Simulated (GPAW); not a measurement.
# IrO2: optical spectrum from first principles, part 2 of 2

Aim: the dielectric function of IrO2, and the optical constants that follow from it. The cell comes from an older database entry, whose edges can differ from later determinations, mostly by under a per cent.

GPAW 26.7.0; DFT, LDA, plane-wave PAW (GPAW data sets), scalar-relativistic, RPA, optical limit.

So far. Step 2 (Ground state): There are states at the Fermi level within the smearing, so the occupations stay smeared and the carriers get a Drude term.

### 4. Dielectric function, RPA

Local fields let the induced charge screen the field inside the cell, which as a rule lowers ε, most along directions where the density is uneven.

This step: DFT, LDA, plane-wave PAW (GPAW data sets), scalar-relativistic, RPA, optical limit (GPAW 26.7.0).

df.py

```python
from gpaw.response.df import DielectricFunction

df = DielectricFunction('full.gpw', frequencies={'type': 'nonlinear', 'domega0': 0.03, 'omega2': 8},
                        ecut=50,
                        eta=0.15,
                        nbands=50,
                        rate=0.05,
                        txt='df.txt')
for direction in ['x', 'z']:
    df.get_dielectric_function(xc='RPA', direction=direction, filename=f'df_{direction}.csv')
```

Command:

```sh
OMP_NUM_THREADS=1 python df.py
```

The log of the run:

```text
Using integrator: PointIntegrator
NonLinearFrequencyDescriptor(from 0.000 to 76.487 eV, 515 points)
Nonperiodic BCs:  [False False False]
Using integrator: PointIntegrator
NonLinearFrequencyDescriptor(from 0.000 to 76.487 eV, 515 points)
Nonperiodic BCs:  [False False False]
Using integrator: PointIntegrator

Calculating chi0 body with:
    Ground state adapter containing:
    Number of spins: 1
    Number of kpoints: 768
    Number of irreducible kpoints: 147
    Number of completely occupied states: 25
    Number of partially occupied states: 28

    Linear response parametrization:
    q_c: [0.0, 0.0, 0.0]
    Number of frequency points: 515
    Planewave cutoff: 50.0
    Number of bands: 50
    Number of planewaves: 47
    Broadening (eta): 0.15

Integrating chi0 body.

Symmetries of q_c:
    Direct symmetries (Uq -> q): 8
    Indirect symmetries (TUq -> q): 0
In total 8 allowed symmetries.

147 groups of equivalent kpoints. 80.859375% reduction.

Integral kind: spectral function

Calculating chi0 optical extensions with:
    Ground state adapter containing:
    Number of spins: 1
    Number of kpoints: 768
    Number of irreducible kpoints: 147
    Number of completely occupied states: 25
    Number of partially occupied states: 28

    Linear response parametrization:
    Number of frequency points: 515
    Planewave cutoff: 50.0
    Number of bands: 50
    Number of planewaves: 47
    Broadening (eta): 0.15
Integrating chi0 head and wings.

Symmetries of q_c:
    Direct symmetries (Uq -> q): 8
    Indirect symmetries (TUq -> q): 0
In total 8 allowed symmetries.

147 groups of equivalent kpoints. 80.859375% reduction.

Integral kind: spectral function wings

Calculating drude chi0 with:
    Number of frequency points:515
    Plasma frequency decay rate: 0.05 eV

    Ground state adapter containing:
    Number of spins: 1
    Number of kpoints: 768
    Number of irreducible kpoints: 147
    Number of completely occupied states: 25
    Number of partially occupied states: 28

Symmetries of q_c:
    Direct symmetries (Uq -> q): 8
    Indirect symmetries (TUq -> q): 0
In total 8 allowed symmetries.

147 groups of equivalent kpoints. 80.859375% reduction.

Integral kind: intraband
Plasma frequency:
[[3.22+0.j 0.08-0.j 0.  +0.j]
 [0.08-0.j 3.22+0.j 0.  +0.j]
 [0.  +0.j 0.  +0.j 2.69+0.j]]
```

Elapsed: 40 s, on 1 thread of Arm Neoverse V1, shared host; peak memory 0.3 GiB.

The Im ε has structure finer than the step of the table below, so its rows give means over 0.5 eV, whole bins alone (the curve runs from 0.305 to 22.0 eV). Peaks (eV: height): E ∥ x 3.43: 5.99, 4.47: 5.38, 6.93: 6.71; E ∥ z 6.23: 8.73.

Sum at mesh points, not converged in k. Table of Im ε by photon energy; means over each step:

| photon energy (eV) | E ∥ x | E ∥ z |
| --- | --- | --- |
| 1.0 | 5.08 | 10.6 |
| 1.5 | 3.63 | 6.96 |
| 2.0 | 2.67 | 3.76 |
| 2.5 | 3.72 | 2.27 |
| 3.0 | 5.62 | 2.66 |
| 3.5 | 5.65 | 3.70 |
| 4.0 | 4.32 | 4.22 |
| 4.5 | 5.06 | 5.14 |
| 5.0 | 4.84 | 7.19 |
| 5.5 | 4.75 | 7.35 |
| 6.0 | 4.56 | 8.12 |
| 6.5 | 5.09 | 8.18 |
| 7.0 | 6.47 | 7.67 |
| 7.5 | 5.89 | 7.37 |
| 8.0 | 3.43 | 5.05 |
| 8.5 | 2.97 | 4.37 |
| 9.0 | 2.87 | 4.04 |
| 9.5 | 2.32 | 3.69 |
| 10.0 | 1.98 | 2.80 |
| 10.5 | 1.99 | 2.24 |
| 11.0 | 2.23 | 1.95 |
| 11.5 | 2.28 | 1.82 |
| 12.0 | 2.35 | 1.79 |
| 12.5 | 2.00 | 1.57 |
| 13.0 | 1.91 | 1.33 |
| 13.5 | 1.91 | 1.25 |
| 14.0 | 1.93 | 1.45 |
| 14.5 | 1.99 | 1.53 |
| 15.0 | 1.90 | 1.83 |
| 15.5 | 1.97 | 2.01 |
| 16.0 | 1.99 | 2.45 |
| 16.5 | 1.85 | 2.56 |
| 17.0 | 1.82 | 2.59 |
| 17.5 | 1.92 | 2.59 |
| 18.0 | 1.87 | 2.08 |
| 18.5 | 1.65 | 1.90 |
| 19.0 | 1.46 | 1.76 |
| 19.5 | 1.27 | 1.49 |
| 20.0 | 1.28 | 1.35 |
| 20.5 | 1.31 | 1.31 |
| 21.0 | 1.19 | 1.13 |
| 21.5 | 1.14 | 1.03 |

Values under 1 per cm are given as 1; sum at mesh points, not converged in k. Absorption coefficient against photon energy:

| photon energy (eV) | E ∥ x (1/cm) | E ∥ z (1/cm) |
| --- | --- | --- |
| 1.01 | 2.1e5 | 2.4e5 |
| 1.99 | 1.2e5 | 2.1e5 |
| 3.02 | 3.5e5 | 1.6e5 |
| 3.98 | 3.8e5 | 3.2e5 |
| 4.98 | 6.0e5 | 6.3e5 |
| 6.02 | 6.6e5 | 9.7e5 |
| 6.99 | 1.1e6 | 1.3e6 |
| 8.03 | 1.1e6 | 1.4e6 |
| 9.02 | 1.1e6 | 1.3e6 |
| 10.03 | 8.6e5 | 1.4e6 |
| 11.03 | 9.6e5 | 1.2e6 |
| 12.02 | 1.1e6 | 1.1e6 |
| 13.00 | 1.0e6 | 9.4e5 |
| 14.04 | 1.1e6 | 8.8e5 |
| 14.96 | 1.2e6 | 1.0e6 |
| 16.03 | 1.4e6 | 1.4e6 |
| 16.96 | 1.4e6 | 1.7e6 |
| 18.05 | 1.7e6 | 1.9e6 |
| 18.97 | 1.6e6 | 2.0e6 |
| 20.06 | 1.4e6 | 1.7e6 |
| 20.95 | 1.5e6 | 1.7e6 |
| 22.02 | 1.5e6 | 1.6e6 |

Sum at mesh points, not converged in k. The reflectivity at normal incidence by photon energy; read off at these points:

| photon energy (eV) | E ∥ x (%) | E ∥ z (%) |
| --- | --- | --- |
| 0.50 | 86.7 | 64.3 |
| 1.00 | 50.2 | 46.0 |
| 1.50 | 19.5 | 33.5 |
| 2.00 | 16.9 | 18.6 |
| 2.50 | 23.5 | 15.5 |
| 2.82 | 27.3 | 19.2 |
| 3.00 | 26.2 | 20.3 |
| 3.50 | 26.7 | 24.2 |
| 4.00 | 20.8 | 24.4 |
| 4.50 | 24.8 | 26.7 |
| 5.00 | 24.1 | 30.9 |
| 5.50 | 23.4 | 30.1 |
| 6.00 | 21.7 | 32.9 |
| 6.50 | 23.8 | 34.1 |
| 7.00 | 30.5 | 36.1 |
| 7.50 | 37.0 | 38.4 |
| 7.61 | 37.5 | 40.9 |
| 7.73 | 37.0 | 42.2 |
| 8.00 | 30.7 | 38.0 |
| 8.50 | 21.4 | 31.0 |
| 9.00 | 22.5 | 29.9 |
| 9.50 | 18.9 | 34.8 |
| 10.00 | 13.9 | 33.2 |
| 10.50 | 12.1 | 30.4 |
| 11.00 | 13.7 | 23.7 |
| 11.50 | 13.8 | 19.9 |
| 12.00 | 15.7 | 17.5 |
| 12.10 | 16.0 | 18.0 |
| 12.50 | 14.3 | 16.8 |
| 13.00 | 12.0 | 11.8 |
| 13.50 | 12.0 | 7.47 |
| 14.00 | 11.7 | 7.93 |
| 14.50 | 13.2 | 8.04 |
| 15.00 | 12.5 | 9.99 |
| 15.50 | 12.9 | 10.5 |
| 16.00 | 13.5 | 14.2 |
| 16.50 | 14.6 | 16.8 |
| 17.00 | 12.9 | 17.7 |
| 17.50 | 14.4 | 22.4 |
| 17.83 | 16.1 | 24.1 |
| 18.00 | 16.7 | 22.8 |
| 18.50 | 16.8 | 21.4 |
| 19.00 | 16.9 | 22.8 |
| 19.50 | 13.9 | 22.1 |
| 20.00 | 11.0 | 19.0 |
| 20.50 | 13.3 | 19.4 |
| 21.00 | 13.0 | 18.9 |
| 21.50 | 10.2 | 12.5 |
| 22.00 | 11.2 | 12.5 |

The loss function −Im 1/ε at q → 0 has structure finer than the step of the table below, so its rows give means over 0.5 eV, whole bins alone (the curve runs from 0.305 to 22.0 eV). Peaks (eV: height): E ∥ x 1.38: 0.235, 9.89: 0.480, 19.69: 0.786, 21.22: 0.844; E ∥ z 1.95: 0.203, 12.75: 0.700, 21.35: 1.01.

Sum at mesh points, not converged in k. Loss function −Im 1/ε at q → 0 against energy loss; means over each step:

| energy loss (eV) | E ∥ x | E ∥ z |
| --- | --- | --- |
| 1.0 | 0.144 | 0.0964 |
| 1.5 | 0.214 | 0.140 |
| 2.0 | 0.106 | 0.186 |
| 2.5 | 0.0639 | 0.0950 |
| 3.0 | 0.0946 | 0.0613 |
| 3.5 | 0.118 | 0.0616 |
| 4.0 | 0.128 | 0.0676 |
| 4.5 | 0.126 | 0.0655 |
| 5.0 | 0.143 | 0.0753 |
| 5.5 | 0.146 | 0.0956 |
| 6.0 | 0.155 | 0.0956 |
| 6.5 | 0.139 | 0.114 |
| 7.0 | 0.140 | 0.129 |
| 7.5 | 0.167 | 0.133 |
| 8.0 | 0.285 | 0.187 |
| 8.5 | 0.334 | 0.224 |
| 9.0 | 0.349 | 0.243 |
| 9.5 | 0.428 | 0.250 |
| 10.0 | 0.463 | 0.320 |
| 10.5 | 0.411 | 0.409 |
| 11.0 | 0.369 | 0.502 |
| 11.5 | 0.372 | 0.549 |
| 12.0 | 0.387 | 0.558 |
| 12.5 | 0.458 | 0.635 |
| 13.0 | 0.441 | 0.686 |
| 13.5 | 0.439 | 0.582 |
| 14.0 | 0.427 | 0.455 |
| 14.5 | 0.434 | 0.419 |
| 15.0 | 0.453 | 0.362 |
| 15.5 | 0.440 | 0.345 |
| 16.0 | 0.454 | 0.329 |
| 16.5 | 0.508 | 0.358 |
| 17.0 | 0.495 | 0.367 |
| 17.5 | 0.488 | 0.384 |
| 18.0 | 0.527 | 0.478 |
| 18.5 | 0.602 | 0.525 |
| 19.0 | 0.681 | 0.559 |
| 19.5 | 0.767 | 0.657 |
| 20.0 | 0.721 | 0.739 |
| 20.5 | 0.735 | 0.762 |
| 21.0 | 0.800 | 0.888 |
| 21.5 | 0.794 | 0.936 |

The Im ε, E ∥ x has structure finer than the step of the table below, so its rows give means over 0.5 eV, whole bins alone (the curve runs from 0.305 to 22.0 eV). Peaks (eV: height): without local fields 3.43: 5.95, 4.47: 5.44, 6.87: 6.90; with local fields 3.43: 5.99, 4.47: 5.38, 6.93: 6.71.

Sum at mesh points, not converged in k. Table of Im ε, E ∥ x by photon energy; means over each step:

| photon energy (eV) | without local fields | with local fields |
| --- | --- | --- |
| 1.0 | 5.09 | 5.08 |
| 1.5 | 3.60 | 3.63 |
| 2.0 | 2.65 | 2.67 |
| 2.5 | 3.75 | 3.72 |
| 3.0 | 5.60 | 5.62 |
| 3.5 | 5.61 | 5.65 |
| 4.0 | 4.34 | 4.32 |
| 4.5 | 5.13 | 5.06 |
| 5.0 | 4.96 | 4.84 |
| 5.5 | 4.86 | 4.75 |
| 6.0 | 4.73 | 4.56 |
| 6.5 | 5.35 | 5.09 |
| 7.0 | 6.62 | 6.47 |
| 7.5 | 5.89 | 5.89 |
| 8.0 | 3.47 | 3.43 |
| 8.5 | 3.18 | 2.97 |
| 9.0 | 3.06 | 2.87 |
| 9.5 | 2.48 | 2.32 |
| 10.0 | 2.16 | 1.98 |
| 10.5 | 2.29 | 1.99 |
| 11.0 | 2.60 | 2.23 |
| 11.5 | 2.50 | 2.28 |
| 12.0 | 2.40 | 2.35 |
| 12.5 | 2.10 | 2.00 |
| 13.0 | 2.10 | 1.91 |
| 13.5 | 2.12 | 1.91 |
| 14.0 | 2.19 | 1.93 |
| 14.5 | 2.16 | 1.99 |
| 15.0 | 2.02 | 1.90 |
| 15.5 | 2.22 | 1.97 |
| 16.0 | 2.31 | 1.99 |
| 16.5 | 2.10 | 1.85 |
| 17.0 | 2.12 | 1.82 |
| 17.5 | 2.24 | 1.92 |
| 18.0 | 2.17 | 1.87 |
| 18.5 | 1.93 | 1.65 |
| 19.0 | 1.72 | 1.46 |
| 19.5 | 1.66 | 1.27 |
| 20.0 | 1.55 | 1.28 |
| 20.5 | 1.29 | 1.31 |
| 21.0 | 1.24 | 1.19 |
| 21.5 | 1.22 | 1.14 |

At chosen wavelengths:

| wavelength (nm) | n x | k x | R (%) x | 1/α x | n z | k z | R (%) z | 1/α z |
| --- | --- | --- | --- | --- | --- | --- | --- | --- |
| 1550 | 1.02 | 3.177 | 71.1 | 39 nm | 2.37 | 3.353 | 58.1 | 37 nm |
| 1064 | 1.41 | 1.537 | 31.0 | 55 nm | 2.08 | 1.891 | 36.3 | 45 nm |
| 800 | 1.75 | 1.024 | 18.7 | 62 nm | 2.05 | 1.735 | 33.4 | 37 nm |
| 450 | 2.75 | 1.008 | 27.0 | 36 nm | 2.41 | 0.503 | 18.9 | 71 nm |
| 405 | 2.47 | 1.119 | 25.7 | 29 nm | 2.54 | 0.534 | 20.8 | 60 nm |
| 365 | 2.46 | 1.211 | 26.8 | 24 nm | 2.70 | 0.615 | 23.2 | 47 nm |
| 193 | 2.14 | 1.148 | 23.4 | 13 nm | 2.32 | 1.773 | 34.5 | 8.7 nm |

A polished face would reflect 18 % of daylight and look faintly violet (CIE x = 0.295, y = 0.297 under D65).

### 5. Outcome

What this shows: At this level (LDA, RPA) IrO2 is a metal. The mesh is too coarse to trust the carriers' weight, the reflectivity or the colour to better than tens of per cent. A polished face would reflect 18 % of daylight and look faintly violet (CIE x = 0.295, y = 0.297 under D65). The carriers' damping of 0.05 eV is typed, not computed; it shapes the response at the lowest energies. The run has no spin polarisation; magnetic order or correlation, untested here, could change the spectrum. Spin-orbit coupling is left out although heavy atoms are present. The curves end at 22 eV, about where the summed bands run out. In this version of GPAW the matrix elements of the optical limit are incomplete, which can lower ε − 1 by up to a tenth where first-row anions or d states rule, and shift it by more in d metals. GPAW's carrier term has the form −ωp²/(ω + i·rate)², which damps like twice the rate and fails at low energy, so the curves leave the lowest energies out. The sum runs over mesh points 0.17 Å⁻¹ apart with no interpolation, so peaks are partly noise of the mesh, and the Drude plasma energy, a sum over the Fermi surface, isn't converged.

[Machine, clock and banner lines and Python warnings are left out of the logs.]

[Logs are printed without paths, hosts, clocks, repeated set-up lines and the standing remarks that a program may print on its own settings, such as how far it seeks lower states.]

[Hosts, paths, dates, database ids (printed as entryN), source tags and the programs' standing remarks are cut or masked in the printed files.]
